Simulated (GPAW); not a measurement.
# BaS (Fm-3m): one start, several treatments of the self-energy

How much does the gap of BaS (Fm-3m) depend on the approximation to the self-energy?

Method: PBE and many-body steps on it, plane waves, in GPAW 26.7.0.

## 1. Set-up

The structure is cubic, space group Fm-3m (No. 225). The conventional cell has a = 6.387 Å, b = 6.387 Å, c = 6.387 Å, α = 90.00°, β = 90.00°, γ = 90.00°. Nearest to Ba lie 6 S at 3.19 Å. Nearest to S lie 6 Ba at 3.19 Å. Farther neighbours and most contacts between anions are not listed.

Coordinates:

```xyz
2
Lattice="0.0000 3.1938 3.1937 3.1937 0.0000 3.1937 3.1937 3.1938 0.0000" Properties=species:S:1:pos:R:3 pbc="T T T"
Ba    0.0000    0.0000    0.0000
S     3.1937    3.1937    3.1937
```

The cell and positions come from the Crystallography Open Database and are kept as given unless a step says otherwise. Spin-orbit coupling is left out unless a step names it.

## 2. Empty states on the mesh, 4×4×4 mesh, 281 bands

This step: GPAW 26.7.0; DFT, PBE, plane waves, PAW.

The sums over transitions need many empty states on a uniform mesh; this step solves for them.

File run.py:

```python
import json
import numpy as np
from gpaw.mpi import world
from gpaw import GPAW

calc = GPAW('gs.gpw').fixed_density(kpts={'size': (4, 4, 4), 'gamma': True},
    parallel={'domain': 1, 'band': 1},
    txt='nscf.txt')
calc.diagonalize_full_hamiltonian(nbands=281)
calc.write('full.gpw', mode='all')
res = {}
kpts = calc.get_ibz_k_points()
res['kpts'] = kpts
res['eigenvalues'] = [calc.get_eigenvalues(kpt=k) for k in range(len(kpts))]
res['n_electrons'] = calc.get_number_of_electrons()

if world.rank == 0:
    with open('result.json', 'w') as f:
        json.dump(res, f, default=lambda x: x.tolist())
```

Started as:

```bash
mpirun -n 4 gpaw python run.py
```

Numbers of over 12 decimals in the logs are rounded to 6 here.

What it wrote:

```text
Diagonalizing LCAO Hamiltonian
Converting LCAO to pw mode
convergence criteria:
- Maximum integral of absolute [eigenst]ate change: 4e-08 eV^2 / valence electron
maximum number of iterations: 100

SCF iterations
|iter     |     time |      energy | eigst |  dens |
|iter:   1|  |             | +1.71 |       |
|iter:   2|  |             | +0.53 |       |
|iter:   3|  |             | -0.19 |       |
[...]
|iter:  11|  |             | -6.39 |       |
|iter:  12|  |             | -7.06 |       |
|iter:  13|  |             | -7.67c|       |
SCF steps: 13
  __  _  _
 | _ |_)|_||  |
 |__||  | ||/\| - 26.7.0

Input parameters:
  mode=PW(ecut=450.000000),
  convergence={'density': 1e-06, 'bands': -3},
  gpts=array([24, 24, 24]),
  kpts=MonkhorstPack(size=(4, 4, 4), gamma=True),
  maxiter=100,
  nbands=15,
  occupations=Occupations(name='fermi-dirac', width=0.001, fixmagmom=False),
  parallel={'domain': 1, 'band': 1},
  xc=XC(name='PBE')
Matrix size: 1411x1411
# Writing to full.gpw (mode='all')
  [... matrices ...]

timing:  # [seconds]
  Total: 5.717  # ━━━━━━━━━━━━━━━━━━━━━━━━━━━━━━━━━━━━━━━━━━━━━━━━━━━━━━━━━━━
```

It took 12 s on 4 MPI ranks of Intel Xeon Platinum 8259CL at 2.50GHz (Skylake/Cascade Lake), shared host; peak memory 1.3 GiB.

Numbers from this step:

```
gap                                                           : 2.132 eV
k of the valence top                                          : 0, 0, 0
k of the conduction bottom                                    : 0.5, 0.5, 0
least direct gap                                              : 2.262 eV
k points computed                                             : 8
lowest point of the top converged band, above the valence top : 140.0624 eV
```

On this mesh the gap is 2.132 eV.

## 3. G0W0, Godby-Needs plasmon pole

G0W0 replaces the xc potential by the self-energy, built once from these orbitals. Only a window of levels is corrected, while the sums run over the empty bands that the input names.

This step: G0W0 with a vertex from the rALDA kernel on PBE, plane waves, PAW.

File run.py:

```python
import json
import numpy as np
from gpaw.mpi import world
from gpaw.response.g0w0 import G0W0

gw = G0W0('full.gpw',
    filename='gw',
    kpts=[0, 5],
    bands=(6, 10),
    ecut=150,
    nbands=271,
    integrate_gamma='WS',
    ppa=True,
    xc='rALDA',
    fxc_mode=None,
    fxc_modes=['GWP', 'GWS', 'GWG'],
    do_GW_too=True)
gw.calculate()
res = {mode: {k: v for k, v in r.items() if k != 'sigma_eskwn'}
       for mode, r in gw.all_results.items()}

if world.rank == 0:
    with open('result.json', 'w') as f:
        json.dump(res, f, default=lambda x: x.tolist())
```

Started as:

```bash
mpirun -n 4 gpaw python run.py
```

What it wrote:

```text
Using integrator: PointIntegrator
FrequencyGridDescriptor(from 0.000+0.000j to 0.000+27.211j eV, 2 points)
Nonperiodic BCs:  [False False False]
Using integrator: PointIntegrator
FrequencyGridDescriptor(from 0.000+0.000j to 0.000+27.211j eV, 2 points)
Nonperiodic BCs:  [False False False]
  ___  _ _ _
 |   || | | |
 | | || | | |
 |__ ||_____|
 |___|

BZ k-points: Symmetries present (total): 48

  [... matrices ...]
64 k-points: 4 x 4 x 4 Monkhorst-Pack grid + [1/8,1/8,1/8]
8 k-points in the irreducible part of the Brillouin zone
       k-points in crystal coordinates                weights
   0:     0.00000000    0.00000000    0.00000000          1/64
   1:     0.25000000    0.25000000    0.00000000          6/64
   2:     0.25000000    0.25000000    0.25000000          8/64
   3:     0.50000000    0.25000000   -0.25000000          6/64
   4:     0.50000000    0.25000000    0.25000000         12/64
   5:     0.50000000    0.50000000    0.00000000          3/64
   6:     0.50000000    0.50000000    0.25000000         24/64
   7:     0.50000000    0.50000000    0.50000000          4/64

Distributing spins, k-points and bands (1 x 2 x 4) over 4 processes
Number of blocks: 1

Quasi particle states:
k-points (IBZ indices): [0, 5]
Band range: (6, 10)
  [... matrices ...]
Computational parameters:
Plane wave cut-off: 150 eV
Number of bands: 271
Coulomb cutoff: None
Broadening: 0.1 eV

fxc modes: GW, GWG, GWP, GWS
Kernel: rALDA
Using Godby-Needs plasmon-pole approximation:
  Fitting energy: i*E0, E0 = 1.000 Hartree
Summing all q:

Calculating screened Coulomb potential
No Coulomb truncation
FrequencyGridDescriptor(from 0.000+0.000j to 0.000+27.211j eV, 2 points)
Removing empty qpoint cache files...

Calculating chi0 body with:
    Ground state adapter containing:
    Number of spins: 1
    Number of kpoints: 64
    Number of irreducible kpoints: 8
    Number of completely occupied states: 8
    Number of partially occupied states: 8
    Occupied states memory: 1.6875 M / cpu

    Linear response parametrization:
    q_c: [0.0, 0.0, 0.0]
    Number of frequency points: 2
    Planewave cutoff: 150.0
    Number of bands: 271
    Number of planewaves: 283
    Broadening (eta): 1e-06
    comm.size: 4
    kncomm.size: 4
    blockcomm.size: 1

    Memory estimate of potentially large arrays:
        chi0_wGG: 2.444122 M / cpu
Integrating chi0 body.

Symmetries of q_c:
    Direct symmetries (Uq -> q): 48
    Indirect symmetries (TUq -> q): 0
In total 48 allowed symmetries.

  [... matrices ...]
8 groups of equivalent kpoints. 87.5% reduction.

Integral kind: response function
Integrating chi0 head and wings.

Symmetries of q_c:
    Direct symmetries (Uq -> q): 48
    Indirect symmetries (TUq -> q): 0
In total 48 allowed symmetries.

  [... matrices ...]
8 groups of equivalent kpoints. 87.5% reduction.

Integral kind: response function wings
Calculating rALDA kernel at 150.0 eV cutoff
q point 0 complete
q point 1 complete
q point 2 complete
q point 3 complete
q point 4 complete
q point 5 complete
q point 6 complete
q point 7 complete

Calculating chi0 body with:
    Ground state adapter containing:
    Number of spins: 1
    Number of kpoints: 64
[... the further q-points ...]

Results:
f:      Occupation numbers
eps:     KS-eigenvalues [eV]
vxc:     KS vxc [eV]
exx:     Exact exchange [eV]
sigma:   Self-energies [eV]
dsigma:  Self-energy derivatives
Z:       Renormalization factors
qp:      QP-energies [eV]

k-point 0 (0): (0.000, 0.000, 0.000)                GWP
band       f     eps     vxc     exx   sigma  dsigma       Z      qp
                                                                  GWP
   6   1.000   4.862 -14.538 -17.551   1.640  -0.299   0.770   3.805
   7   1.000   4.862 -14.538 -17.551   1.640  -0.299   0.770   3.805
   8   0.000   8.483  -9.616  -5.634  -3.971  -0.220   0.820   8.492
   9   0.000   8.753  -9.953  -5.440  -4.092  -0.220   0.819   9.098
                                                                  GWS
   6   1.000   4.862 -14.538 -17.551   2.124  -0.250   0.800   4.151
   7   1.000   4.862 -14.538 -17.551   2.124  -0.250   0.800   4.151
[...]
GWG
[...]
GW
[...]
k-point 1 (5): (0.500, 0.500, 0.000)                GWP
band       f     eps     vxc     exx   sigma  dsigma       Z      qp
                                                                  GWP
[...]
GWS
[...]
GWG
[...]
GW
[...]
7   1.000   4.732 -14.595 -17.680   1.699  -0.275   0.784   3.644
   8   0.000   6.994  -8.659  -4.825  -3.530  -0.201   0.833   7.247
   9   0.000  10.812 -12.593  -7.512  -4.069  -0.214   0.824  11.645
```

Run time: 15 min. Hardware: 4 MPI ranks; peak memory 5.2 GiB; 61 min of CPU time.

Numbers from this step:

```yaml
gap_with_the_vertex_in_the_polarisability: 3.298 eV
gap_with_the_vertex_in_the_self_energy: 3.644 eV
gap_with_the_vertex_in_both: 3.510 eV
g0w0_gap_on_the_points_computed: 3.452 eV
least_direct_g0w0_gap_on_the_computed_points: 3.603 eV
z_at_the_valence_top: 0.7832
z_at_the_conduction_bottom: 0.8326
starting_gap_on_the_mesh: 2.132 eV
k_of_the_valence_top: 0, 0, 0
k_of_the_conduction_bottom: 0.5, 0.5, 0
```

The gap on the mesh goes from 2.13 eV to 3.45 eV, a correction of +1.32 eV.

## 4. G0W0 with rALDA vertex

Edit run.py of step 3 so:

```diff
@@ -9,4 +9,4 @@
     bands=(6, 10),
-    ecut=150,
-    nbands=271,
+    ecut=90,
+    nbands=126,
     integrate_gamma='WS',
@@ -14,5 +14,3 @@
     xc='rALDA',
-    fxc_mode=None,
-    fxc_modes=['GWP', 'GWS', 'GWG'],
-    do_GW_too=True)
+    fxc_mode='GWG')
 gw.calculate()
```

Started as:

```bash
mpirun -n 4 gpaw python run.py
```

What it wrote:

```text
Using integrator: PointIntegrator
FrequencyGridDescriptor(from 0.000+0.000j to 0.000+27.211j eV, 2 points)
Nonperiodic BCs:  [False False False]
Using integrator: PointIntegrator
FrequencyGridDescriptor(from 0.000+0.000j to 0.000+27.211j eV, 2 points)
Nonperiodic BCs:  [False False False]
  ___  _ _ _
 |   || | | |
 | | || | | |
 |__ ||_____|
 |___|

BZ k-points: Symmetries present (total): 48

  [... matrices ...]
64 k-points: 4 x 4 x 4 Monkhorst-Pack grid + [1/8,1/8,1/8]
8 k-points in the irreducible part of the Brillouin zone
       k-points in crystal coordinates                weights
   0:     0.00000000    0.00000000    0.00000000          1/64
   1:     0.25000000    0.25000000    0.00000000          6/64
   2:     0.25000000    0.25000000    0.25000000          8/64
[...]
6:     0.50000000    0.50000000    0.25000000         24/64
   7:     0.50000000    0.50000000    0.50000000          4/64

Distributing spins, k-points and bands (1 x 2 x 4) over 4 processes
Number of blocks: 1

Quasi particle states:
k-points (IBZ indices): [0, 5]
Band range: (6, 10)
  [... matrices ...]
Computational parameters:
Plane wave cut-off: 90 eV
Number of bands: 126
Coulomb cutoff: None
Broadening: 0.1 eV

fxc modes: GWG
Kernel: rALDA
Using Godby-Needs plasmon-pole approximation:
  Fitting energy: i*E0, E0 = 1.000 Hartree
Summing all q:

Calculating screened Coulomb potential
No Coulomb truncation
FrequencyGridDescriptor(from 0.000+0.000j to 0.000+27.211j eV, 2 points)
Removing empty qpoint cache files...

Calculating chi0 body with:
    Ground state adapter containing:
    Number of spins: 1
    Number of kpoints: 64
    Number of irreducible kpoints: 8
    Number of completely occupied states: 8
    Number of partially occupied states: 8
[...]
q_c: [0.0, 0.0, 0.0]
    Number of frequency points: 2
    Planewave cutoff: 90.0
    Number of bands: 126
    Number of planewaves: 137
    Broadening (eta): 1e-06
    comm.size: 4
    kncomm.size: 4
    blockcomm.size: 1

    Memory estimate of potentially large arrays:
        chi0_wGG: 0.572784 M / cpu
Integrating chi0 body.

Symmetries of q_c:
    Direct symmetries (Uq -> q): 48
    Indirect symmetries (TUq -> q): 0
In total 48 allowed symmetries.

  [... matrices ...]
8 groups of equivalent kpoints. 87.5% reduction.

Integral kind: response function
Integrating chi0 head and wings.

Symmetries of q_c:
    Direct symmetries (Uq -> q): 48
    Indirect symmetries (TUq -> q): 0
In total 48 allowed symmetries.

  [... matrices ...]
8 groups of equivalent kpoints. 87.5% reduction.

Integral kind: response function wings
Calculating rALDA kernel at 90.0 eV cutoff
q point 0 complete
q point 1 complete
q point 2 complete
[...]
q point 6 complete
q point 7 complete

Calculating chi0 body with:
    Ground state adapter containing:
    Number of spins: 1
    Number of kpoints: 64
[... the further q-points ...]

Results:
f:      Occupation numbers
eps:     KS-eigenvalues [eV]
vxc:     KS vxc [eV]
exx:     Exact exchange [eV]
sigma:   Self-energies [eV]
dsigma:  Self-energy derivatives
Z:       Renormalization factors
qp:      QP-energies [eV]

k-point 0 (0): (0.000, 0.000, 0.000)                GWG
band       f     eps     vxc     exx   sigma  dsigma       Z      qp
                                                                  GWG
   6   1.000   4.862 -14.538 -17.551   2.265  -0.265   0.790   4.271
   7   1.000   4.862 -14.538 -17.551   2.265  -0.265   0.790   4.271
   8   0.000   8.483  -9.616  -5.634  -3.172  -0.185   0.844   9.167
[...]
k-point 1 (5): (0.500, 0.500, 0.000)                GWG
band       f     eps     vxc     exx   sigma  dsigma       Z      qp
                                                                  GWG
[...]
8   0.000   6.994  -8.659  -4.825  -2.975  -0.183   0.845   7.719
   9   0.000  10.812 -12.593  -7.512  -3.507  -0.201   0.833  12.122
```

The job ended after 2.6 min (4 MPI ranks; peak memory 3.1 GiB).

This step gave:

| Item | Value |
| --- | --- |
| quasiparticle gap on the points computed | 3.449 eV |
| least direct quasiparticle gap on the computed points | 3.596 eV |
| Z at the valence top | 0.7905 |
| Z at the conduction bottom | 0.8451 |
| starting gap on the mesh | 2.132 eV |
| k of the valence top | 0, 0, 0 |
| k of the conduction bottom | 0.5, 0.5, 0 |

Against G0W0 in GPAW (4×4×4 mesh, 271 bands, screening to 150 eV, Godby-Needs plasmon pole), the gap moves by −0.004 eV.

## 5. The runs together

Times are wall times on 4 MPI ranks of Intel Xeon Platinum 8259CL at 2.50GHz (Skylake/Cascade Lake), shared host, good to a factor of about two.

```tsv
run	mesh	bands	screening cutoff (eV)	DFT gap (eV)	gap on the mesh (eV)	direct (eV)	time
G0W0, Godby-Needs plasmon pole	4×4×4	271	150	2.132	3.452	3.603	15 min
G0W0 with rALDA vertex	4×4×4	126	90	2.132	3.449	3.596	2.6 min
```

## 6. Summary of results

| Item | Value |
| --- | --- |
| G0W0, Godby-Needs plasmon pole | 3.452 eV |
| G0W0 with rALDA vertex | 3.449 eV |
| known limits | not at the basis limit; no spin-orbit coupling |

G0W0 with rALDA vertex: −0.004 eV against G0W0, Godby-Needs plasmon pole, at other bands or cutoff, so not like for like. With the rALDA kernel as a vertex the gap is 3.30 eV (in the polarisability), 3.64 eV (in the self-energy) and 3.51 eV (in both), against 3.45 eV without. Bands and cutoff are finite, so the gap is not at the basis limit. The miss can reach some tenths of an eV and take either sign; the mesh is an error of its own. These stock PAW sets were not made for GW. In the G0W0 runs levels were corrected at 2 k points alone, so a gap called «on the mesh» is the least over those, and an edge elsewhere would be missed. The many-body steps are scalar-relativistic: spin-orbit coupling is not in them.

[Paths, hosts, dates, memory and timing lines, banners, echoed tables and standing remarks are left out of the program output.]

[Logs are printed without paths, hosts, clocks, repeated set-up lines and the standing remarks that a program may print on its own settings, such as how far it seeks lower states.]

[Runs of the session that timed out or met a known fault of the program may be left out.]

[Hosts, paths, dates, database ids (printed as entryN), source tags and the programs' standing remarks are cut or masked in the printed files.]
